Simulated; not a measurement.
**Si3N4 (P6_3/m): P_N, q = 0**

One charge state (0) of a substitutional impurity in Si3N4 (P6_3/m), run in a cell of 126 host atoms with 1 N taken out and 1 P put in.

Calculated with an electronic-structure code; plane-wave PAW DFT, PBEsol; relaxation and single points of a defect supercell.

## (1) The structure

The cell holds 126 atoms: 54 Si, 71 N and 1 P. Its edges and angles: a = 13.206 Å, b = 13.206 Å, c = 8.731 Å, α = 90.0°, β = 90.0°, γ = 120.0°. It derives from Si3N4 (space group P6_3/m). Nearest the centre at fractional (0.576, 0.453, 0.583): P83 at 0.00 Å, Si101 at 1.74 Å, Si59 at 1.74 Å, Si56 at 1.74 Å, N62 at 2.78 Å, N123 at 2.82 Å, N81 at 2.82 Å, N116 at 2.82 Å.

Known beforehand: the electronic dielectric constant, (4.29, 4.29, 4.37), and the static one, (8.29, 8.29, 8.25), from a response run on this crystal (DFPT, PBEsol) at that run's own cell.

The cell's shortest repeat is 8.7 Å.

## (2) Relaxation, PBEsol

Random displacements of about 0.05 Å break the site symmetry at the start, so that the relaxation can reach a distorted minimum if there is one. Forces are taken at one point at (¼, ¼, ¼).

The input, q0.relax/input.yaml:

```yaml
crystal:
  lattice:
    - [11.43668588, 6.60297367, 0.0]
    - [-11.43668588, 6.60297367, 0.0]
    - [0.0, 0.0, 2.91025578]
  atoms:
    - { symbol: Si, position: [0.01950046, 0.80655545, 0.75] }
    - { symbol: Si, position: [0.3528338, 0.47322211, 0.75] }
    - { symbol: Si, position: [0.68616713, 0.13988878, 0.75] }
    - { symbol: Si, position: [0.21294502, 0.01950046, 0.25] }
    - { symbol: Si, position: [0.54627835, 0.68616713, 0.25] }
    - { symbol: Si, position: [0.87961168, 0.3528338, 0.25] }
    - { symbol: Si, position: [0.13988878, 0.45372165, 0.25] }
    - { symbol: Si, position: [0.47322211, 0.12038832, 0.25] }
    - { symbol: Si, position: [0.80655545, 0.78705498, 0.25] }
    - { symbol: Si, position: [0.19344455, 0.21294502, 0.75] }
    - { symbol: Si, position: [0.52677789, 0.87961168, 0.75] }
    - { symbol: Si, position: [0.86011122, 0.54627835, 0.75] }
    - { symbol: Si, position: [0.12038832, 0.6471662, 0.75] }
    - { symbol: Si, position: [0.45372165, 0.31383287, 0.75] }
    - { symbol: Si, position: [0.78705498, 0.98049954, 0.75] }
    - { symbol: Si, position: [0.31383287, 0.86011122, 0.25] }
    - { symbol: Si, position: [0.6471662, 0.52677789, 0.25] }
    - { symbol: Si, position: [0.98049954, 0.19344455, 0.25] }
    - { symbol: "N", position: [0.0, 0.66666667, 0.75] }
    - { symbol: "N", position: [0.33333333, 0.33333333, 0.75] }
    - { symbol: "N", position: [0.66666667, 0.0, 0.75] }
    - { symbol: "N", position: [0.0, 0.33333333, 0.25] }
    - { symbol: "N", position: [0.33333333, 0.0, 0.25] }
    - { symbol: "N", position: [0.66666667, 0.66666667, 0.25] }
    - { symbol: "N", position: [0.21345843, 0.45653274, 0.75] }
    - { symbol: "N", position: [0.54679176, 0.12319941, 0.75] }
    - { symbol: "N", position: [0.8801251, 0.78986608, 0.75] }
    - { symbol: "N", position: [0.09025902, 0.8801251, 0.25] }
    - { symbol: "N", position: [0.42359235, 0.54679176, 0.25] }
    - { symbol: "N", position: [0.75692569, 0.21345843, 0.25] }
    - { symbol: "N", position: [0.12319941, 0.57640765, 0.25] }
    - { symbol: "N", position: [0.45653274, 0.24307431, 0.25] }
    - { symbol: "N", position: [0.78986608, 0.90974098, 0.25] }
    - { symbol: "N", position: [0.21013392, 0.09025902, 0.75] }
    - { symbol: "N", position: [0.54346726, 0.75692569, 0.75] }
    - { symbol: "N", position: [0.87680059, 0.42359235, 0.75] }
    - { symbol: "N", position: [0.1198749, 0.21013392, 0.25] }
    - { symbol: "N", position: [0.45320824, 0.87680059, 0.25] }
    - { symbol: "N", position: [0.78654157, 0.54346726, 0.25] }
    - { symbol: "N", position: [0.24307431, 0.78654157, 0.75] }
    - { symbol: "N", position: [0.57640765, 0.45320824, 0.75] }
    - { symbol: "N", position: [0.90974098, 0.1198749, 0.75] }
  supercell: [1, 1, 3]
  defects: [{ substitution: { at: 82, symbol: P } }]
basis:
  ecutwfc: 420
  xc_grid: 2
hamiltonian:
  xc: pbesol
  pseudopotentials: { kind: paw, paw: { folder: soft_1 }, xc_functional: pbe }
kpoints:
  mp_grid: { grid: [1, 1, 1], shift: [0.25, 0.25, 0.25] }
scf:
  occupations: { method: fixed }
  max_iter: 80
output:
  forces: true
  charged_corrections: { epsilon: [4.29, 4.29, 4.37], static_epsilon: [8.29, 8.29, 8.25] }
relax:
  f_tol: 0.02
  max_steps: 80
  random_displacement: { amplitude: 0.05, seed: 8295 }
checkpoint:
  write: "../q0.relax.run"
  compress: false
  write_wavefunctions: true
  write_every: 100000
```

Command:

```
$ dft run input.yaml --threads 4 --pin off --max-ram 15073MiB --backend cpu --events-out ev --progress --plain --runs-dir out
```

Numbers of over 12 decimals in the logs are rounded to 6 here.

The log of the run:

```text
[... repeated set-up lines and file paths are left out, and long positions are rounded to six places ...]
Engine: dft, aarch64-unknown-linux-gnu
Pseudopotentials: kind: paw
Pseudopotential: Si, paw, valence charge 4, recommended cutoff 420 eV (normal), soft_1/Si.paw
Pseudopotential: N, paw, valence charge 5, recommended cutoff 420 eV (normal), soft_1/N.paw
Pseudopotential: P, paw, valence charge 5, recommended cutoff 420 eV (normal), soft_1/P.paw
Functional definition: PBEsol
  exchange = pbesol_x
  correlation = pbesol_c
Crystal: 126 atoms, lattice volume = 1318.628 Å³
Basis set: ecut = 420 eV, 25805 PW (Γ), exchange–correlation on 180×180×120 points (8 copies of the dense FFT grid, shifted against one another)
Bands: 414, of which v1, the nominal top of the filled ones, is band 288 counted from 1 (287 counted from 0)
Symmetry: 1 space group operations
k-points: 1
Non-local potential: Si, projectors of the file, l = 0: 2, l = 1: 2, l = 2: 1
Non-local potential: N, projectors of the file, l = 0: 2, l = 1: 2, l = 2: 1
Non-local potential: P, projectors of the file, l = 0: 2, l = 1: 2, l = 2: 1
PAW form: soft (Blöchl's): semilocal exchange-correlation on the pseudo side does not see the compensation charge
PAW frozen core: Si, regenerated for the run's functional, and the local potential with it (the file was generated under x = pbe(κ = 0.804, μ = 0.219515), c = pbe(β = 0.066725))
PAW frozen core: N, regenerated for the run's functional, and the local potential with it (the file was generated under x = pbe(κ = 0.804, μ = 0.219515), c = pbe(β = 0.066725))
PAW frozen core: P, regenerated for the run's functional, and the local potential with it (the file was generated under x = pbe(κ = 0.804, μ = 0.219515), c = pbe(β = 0.066725))
PAW one-centre angular grid: Si, 110 points (default); XC on 64 Gauss nodes
PAW one-centre angular grid: N, 110 points (default); XC on 64 Gauss nodes
PAW one-centre angular grid: P, 110 points (default); XC on 64 Gauss nodes
Initial density: superposition of atomic densities (chi_scale 0.1, normalization cell, long waves kept (reshape's long-wave potential 0.31 eV rms))
Initial wavefunctions: pseudopotential atomic-orbital guess
Functional: x = pbesol(κ = 0.804, μ = 0.123457), c = pbesol(β = 0.046)
SCF iter   1: F=—  HF=-61406.304580 eV  |F-HF|=—  |Δ(HF+E_count)|=         —  Δρ=1.47e-1  dr2=3.01e2  ethr=3.10e-3  ⟨swp⟩=7.0  Hψ=1577  notcnv=0  defer=124
preconditioner: auto → Resta (q_TF=auto, 2.377 Å⁻¹)  ε∞=3.6  [insulator: Δε(μ)=2.994 eV  Ē_g=15.283 eV  n_scr=282 (ndim 8)  ℏωp=24.5 eV  f_vac=0.009  ε∞_Penn≈3.6]
SCF iter   2: F=—  HF=-61314.796043 eV  |F-HF|=—  |Δ(HF+E_count)|=    9.15e1  Δρ=4.88e-2  dr2=2.00e1  ethr=3.10e-3  ⟨swp⟩=4.0  Hψ=934  notcnv=0  defer=124
SCF iter   3: F=—  HF=-61310.710183 eV  |F-HF|=—  |Δ(HF+E_count)|=    4.09e0  Δρ=2.32e-2  dr2=4.23e0  ethr=3.10e-3  ⟨swp⟩=4.0  Hψ=945  notcnv=0  defer=124
SCF iter   4: F=—  HF=-61310.040408 eV  |F-HF|=—  |Δ(HF+E_count)|=   6.70e-1  Δρ=2.38e-3  dr2=8.21e-2  ethr=7.34e-4  ⟨swp⟩=4.0  Hψ=516  notcnv=0  defer=124
SCF iter   5: F=—  HF=-61310.079339 eV  |F-HF|=—  |Δ(HF+E_count)|=   3.89e-2  Δρ=1.58e-3  dr2=3.62e-2  ethr=1.43e-5  ⟨swp⟩=4.0  Hψ=718  notcnv=0  defer=124
SCF iter   6: F=—  HF=-61310.080376 eV  |F-HF|=—  |Δ(HF+E_count)|=   1.04e-3  Δρ=4.65e-4  dr2=4.31e-3  ethr=6.29e-6  ⟨swp⟩=3.0  Hψ=556  notcnv=0  defer=124
SCF iter   7: F=—  HF=-61310.084048 eV  |F-HF|=—  |Δ(HF+E_count)|=   3.67e-3  Δρ=1.26e-4  dr2=3.52e-4  ethr=7.49e-7  ⟨swp⟩=2.0  Hψ=598  notcnv=0  defer=124
SCF iter   8: F=—  HF=-61310.084629 eV  |F-HF|=—  |Δ(HF+E_count)|=   5.81e-4  Δρ=9.66e-5  dr2=1.26e-4  ethr=6.12e-8  ⟨swp⟩=2.0  Hψ=581  notcnv=0  defer=124
SCF iter   9: F=-61310.084659 eV  HF=-61310.084654 eV  |F-HF|=5.34e-6  |Δ(HF+E_count)|=   2.50e-5  Δρ=2.06e-5  dr2=6.07e-6  ethr=1.74e-9  ⟨swp⟩=3.0  Hψ=1571  notcnv=0
SCF 1 converged in 9 iterations: F = -61310.084659 eV  dr2 = 6.07e-6
  greatest PAW one-centre occupation: 0.845 electrons in one spin orbital (limit 2), on the P atom at site 82 (counted from 0), in its partial waves of l = 0
relax step   1: F+E_penalty+E_count = -61310.08465918 eV  Δ(F+E_penalty+E_count) = +0.000e0 eV  max|allowed force component| = 1.509e1 eV/Å  Δτ_max = 0.0000 Å  (9 SCF iters, dr2 threshold 1.00e-5 eV, accepted)
[... the SCF cycles and remarks between the steps are left out from here to the last step ...]
relax step   2: F+E_penalty+E_count = -61317.80639909 eV  Δ(F+E_penalty+E_count) = -7.722e0 eV  max|allowed force component| = 4.156e0 eV/Å  Δτ_max = 0.1948 Å  (6 SCF iters, dr2 threshold 1.00e-4 eV, accepted)
relax step   3: F+E_penalty+E_count = -61320.54901920 eV  Δ(F+E_penalty+E_count) = -2.743e0 eV  max|allowed force component| = 6.933e-1 eV/Å  Δτ_max = 0.1781 Å  (6 SCF iters, dr2 threshold 1.00e-4 eV, accepted)
relax step   4: F+E_penalty+E_count = -61320.73230386 eV  Δ(F+E_penalty+E_count) = -1.833e-1 eV  max|allowed force component| = 3.909e-1 eV/Å  Δτ_max = 0.1452 Å  (6 SCF iters, dr2 threshold 3.00e-5 eV, accepted)
relax step   5: F+E_penalty+E_count = -61320.77236067 eV  Δ(F+E_penalty+E_count) = -4.006e-2 eV  max|allowed force component| = 1.844e-1 eV/Å  Δτ_max = 0.0587 Å  (5 SCF iters, dr2 threshold 9.55e-6 eV, accepted)
relax step   6: F+E_penalty+E_count = -61320.80551205 eV  Δ(F+E_penalty+E_count) = -3.315e-2 eV  max|allowed force component| = 2.035e-1 eV/Å  Δτ_max = 0.1214 Å  (6 SCF iters, dr2 threshold 7.57e-6 eV, accepted)
relax step   7: F+E_penalty+E_count = -61320.81714465 eV  Δ(F+E_penalty+E_count) = -1.163e-2 eV  max|allowed force component| = 2.669e-1 eV/Å  Δτ_max = 0.1232 Å  (6 SCF iters, dr2 threshold 9.22e-6 eV, accepted)
relax step   8: F+E_penalty+E_count = -61320.82752353 eV  Δ(F+E_penalty+E_count) = -1.038e-2 eV  max|allowed force component| = 2.561e-1 eV/Å  Δτ_max = 0.0377 Å  (5 SCF iters, dr2 threshold 7.13e-5 eV, accepted)
relax step   9: F+E_penalty+E_count = -61320.83007165 eV  Δ(F+E_penalty+E_count) = -2.548e-3 eV  max|allowed force component| = 3.322e-2 eV/Å  Δτ_max = 0.0088 Å  (4 SCF iters, dr2 threshold 6.04e-5 eV, accepted)
relax step  10: F+E_penalty+E_count = -61320.83007272 eV  Δ(F+E_penalty+E_count) = -1.067e-6 eV  max|allowed force component| = 3.299e-2 eV/Å  Δτ_max = 0.0000 Å  (4 SCF iters, accepted)
SCF iter   1: F=—  HF=-61320.831152 eV  |F-HF|=—  |Δ(HF+E_count)|=         —  Δρ=1.79e-4  dr2=3.71e-4  ethr=1.05e-6  ⟨swp⟩=5.0  Hψ=795  notcnv=0  defer=124
SCF iter   2: F=—  HF=-61320.831058 eV  |F-HF|=—  |Δ(HF+E_count)|=   9.41e-5  Δρ=9.51e-5  dr2=9.15e-5  ethr=6.44e-8  ⟨swp⟩=2.0  Hψ=639  notcnv=0  defer=124
SCF iter   3: F=—  HF=-61320.830232 eV  |F-HF|=—  |Δ(HF+E_count)|=   8.25e-4  Δρ=2.17e-5  dr2=5.07e-6  ethr=1.59e-8  ⟨swp⟩=3.0  Hψ=746  notcnv=0  defer=123
SCF iter   4: F=—  HF=-61320.830231 eV  |F-HF|=—  |Δ(HF+E_count)|=   8.98e-7  Δρ=6.20e-6  dr2=4.22e-7  ethr=8.80e-10  ⟨swp⟩=2.0  Hψ=583  notcnv=0  defer=123
SCF iter   5: F=-61320.830231 eV  HF=-61320.830231 eV  |F-HF|=1.30e-8  |Δ(HF+E_count)|=   2.61e-8  Δρ=1.52e-6  dr2=3.88e-8  ethr=1.74e-11  ⟨swp⟩=5.0  Hψ=1283  notcnv=0
SCF 11 converged in 5 iterations: F = -61320.830231 eV  dr2 = 3.88e-8
relax step  11: F+E_penalty+E_count = -61320.83023138 eV  Δ(F+E_penalty+E_count) = -1.587e-4 eV  max|allowed force component| = 7.157e-3 eV/Å  Δτ_max = 0.0050 Å  (5 SCF iters, accepted)
NSCF: frozen V_eff on 1 k-points
the band table was solved once a step of the walk had ended and its energy, with any forces and stress, was formed, with the checks that follow a solve (2115 applications of the Hamiltonian). They found nothing against the state; [...]
SCF converged after 5 iterations
Free energy (F): -61320.830231 eV
Harris-Foulkes:  -61320.830231 eV  (|F-HF|=1.30e-8)
Internal energy: -61320.830231 eV  (E = F + TS)
E sigma→0 (E₀):  -61320.830231 eV
Fermi energy:    8.711699 eV
--- Per-component energies (eV) ---
  E_band       = 533.328090
  E_kinetic    = 11915.652321
  E_local      = -18198.448260  (includes V_loc(G=0)·N_el)
  E_nonlocal   = 3676.868380
  E_hartree    = 6428.294273
  E_xc         = -7396.788552
  E_vxc        = -8129.892445  (∫ρ·V_xc dr)
  E_paw        = -36217.208736  (= ΣΔE_a)
  E_vpaw       = -1587.505451  (= ΣTr[D̂ρ^β])
  E_aug_tail   = 0.063789  (compensation charges beyond the density's cutoff)
  E_ewald      = -21533.008837
  E_core_change = 3.745390  (= ΣΔE_core)
  E_smearing   = -0.000000  (= −TS)
  E_closure    = -0.000000  (closes the sum)
  Σ components = -61320.830231   (vs F -61320.830231, Δ=0.00e0)
--- Forces (eV/Å), atoms counted from 1 ---
  atom   1  Si    -0.00092453     0.00041857    -0.00012642
  atom   2  Si    -0.00083335    -0.00152805    -0.00030826
  [... 53 atoms left out ...]
  atom  56  Si    -0.00135881     0.00008039    -0.00019064
  [... 2 atoms left out ...]
  atom  59  Si    -0.00419648     0.00625068    -0.00678196
  [... 2 atoms left out ...]
  atom  62  N     -0.00493178    -0.00493491     0.00011882
  [... 11 atoms left out ...]
  atom  74  N      0.00002119     0.00272731    -0.00177643
  [... 6 atoms left out ...]
  atom  81  N     -0.00155539    -0.00324087     0.00089235
  [... 1 atom left out ...]
  atom  83  P      0.00011320     0.00461570    -0.00171183
  [... 17 atoms left out ...]
  atom 101  Si    -0.00349918     0.00607193     0.00715733
  [... 6 atoms left out ...]
  atom 108  N      0.00181248    -0.00249792    -0.00046487
  [... 7 atoms left out ...]
  atom 116  N      0.00025922     0.00232065     0.00208332
  [... 6 atoms left out ...]
  atom 123  N     -0.00214895    -0.00376200    -0.00101796
  [... 3 atoms left out ...]
  max |Σ_I F_I| component: 2.84e-5 eV/Å
--- Band table (eV) ---
  k-point 0: bands = ["-9.7965", "-9.6404", "-9.5818", "-9.1574", [... 406 left out ...] "17.1879", "17.2182", "17.2453", "17.2599"]
--- Relaxed structure (11 steps of the walk, 11 accepted, 0 SCFs on fresh bases) ---
  F+E_penalty+E_count = -61320.83023138 eV   max|allowed force component| = 7.157e-3 eV/Å
  atoms:
    - { symbol: Si, position: [0.021826, 0.808142, 0.249217] }
    - { symbol: Si, position: [0.351556, 0.474425, 0.249051] }
    [... 53 atoms left out ...]
    - { symbol: Si, position: [0.420945, 0.281338, 0.582977] }
    [... 2 atoms left out ...]
    - { symbol: Si, position: [0.657874, 0.537388, 0.397600] }
    [... 2 atoms left out ...]
    - { symbol: N, position: [0.317195, 0.324113, 0.583021] }
    [... 11 atoms left out ...]
    - { symbol: N, position: [0.444925, 0.231337, 0.410870] }
    [... 6 atoms left out ...]
    - { symbol: N, position: [0.793215, 0.549236, 0.413147] }
    [... 1 atom left out ...]
    - { symbol: P, position: [0.548558, 0.459895, 0.582985] }
    [... 17 atoms left out ...]
    - { symbol: Si, position: [0.657885, 0.537391, 0.768348] }
    [... 6 atoms left out ...]
    - { symbol: N, position: [0.671273, 0.674193, 0.758968] }
    [... 7 atoms left out ...]
    - { symbol: N, position: [0.444907, 0.231329, 0.755084] }
    [... 6 atoms left out ...]
    - { symbol: N, position: [0.793213, 0.549210, 0.752808] }
    [... 3 atoms left out ...]
```

Run time: 4.6 min. Hardware: 4 threads of Arm Neoverse V2, shared host; peak memory 3.1 GiB; 17 min of CPU time.

The steps of the relaxation:

```csv
step,energy less that of the first step (eV),largest force component (eV/Å)
1,0.0000,15.0938
2,-7.7217,4.1559
3,-10.4644,0.6933
4,-10.6476,0.3909
5,-10.6877,0.1844
6,-10.7209,0.2035
7,-10.7325,0.2669
8,-10.7429,0.2561
9,-10.7454,0.0332
10,-10.7454,0.0330
11,-10.7456,0.0072
```

The atoms that moved most (Å, from the sites as typed, ahead of the random displacement, the mean shift of all atoms taken out):

```csv
atom,dx,dy,dz,length
Si56,0.002,-0.432,0.000,0.432
P83,-0.390,-0.141,0.000,0.415
Si101,0.006,0.140,0.163,0.215
Si59,0.006,0.139,-0.163,0.215
N62,-0.074,-0.169,0.000,0.184
N116,0.006,-0.156,0.048,0.163
N74,0.006,-0.155,-0.047,0.163
Si52,-0.058,-0.137,0.000,0.148
```

The largest force component ends at 0.0072 eV/Å, within the tolerance of 0.02 eV/Å. The energy fell by 10.75 eV, counted from the randomly displaced start.

Neighbours of P83 at the end:

```csv
atom,distance (Å)
Si101,2.067
Si59,2.067
Si56,2.104
Si44,2.623
N62,2.659
N108,2.900
N66,2.900
N71,2.944
N113,2.944
N125,2.994
N41,2.994
```

(Part 1 of 2 ends here.)

[Logs are printed without paths, hosts, clocks, repeated set-up lines and the standing remarks that a program may print on its own settings, such as how far it seeks lower states.]

[Hosts, paths, dates, database ids (printed as entryN), source tags and the programs' standing remarks are cut or masked in the printed files.]

[A defect's name tells the site on which it was built; relaxed atoms can leave that site.]

[For some hosts the program warned that the k-mesh of the response run may be too coarse for force constants and the static dielectric constant; such warnings are not shown here.]
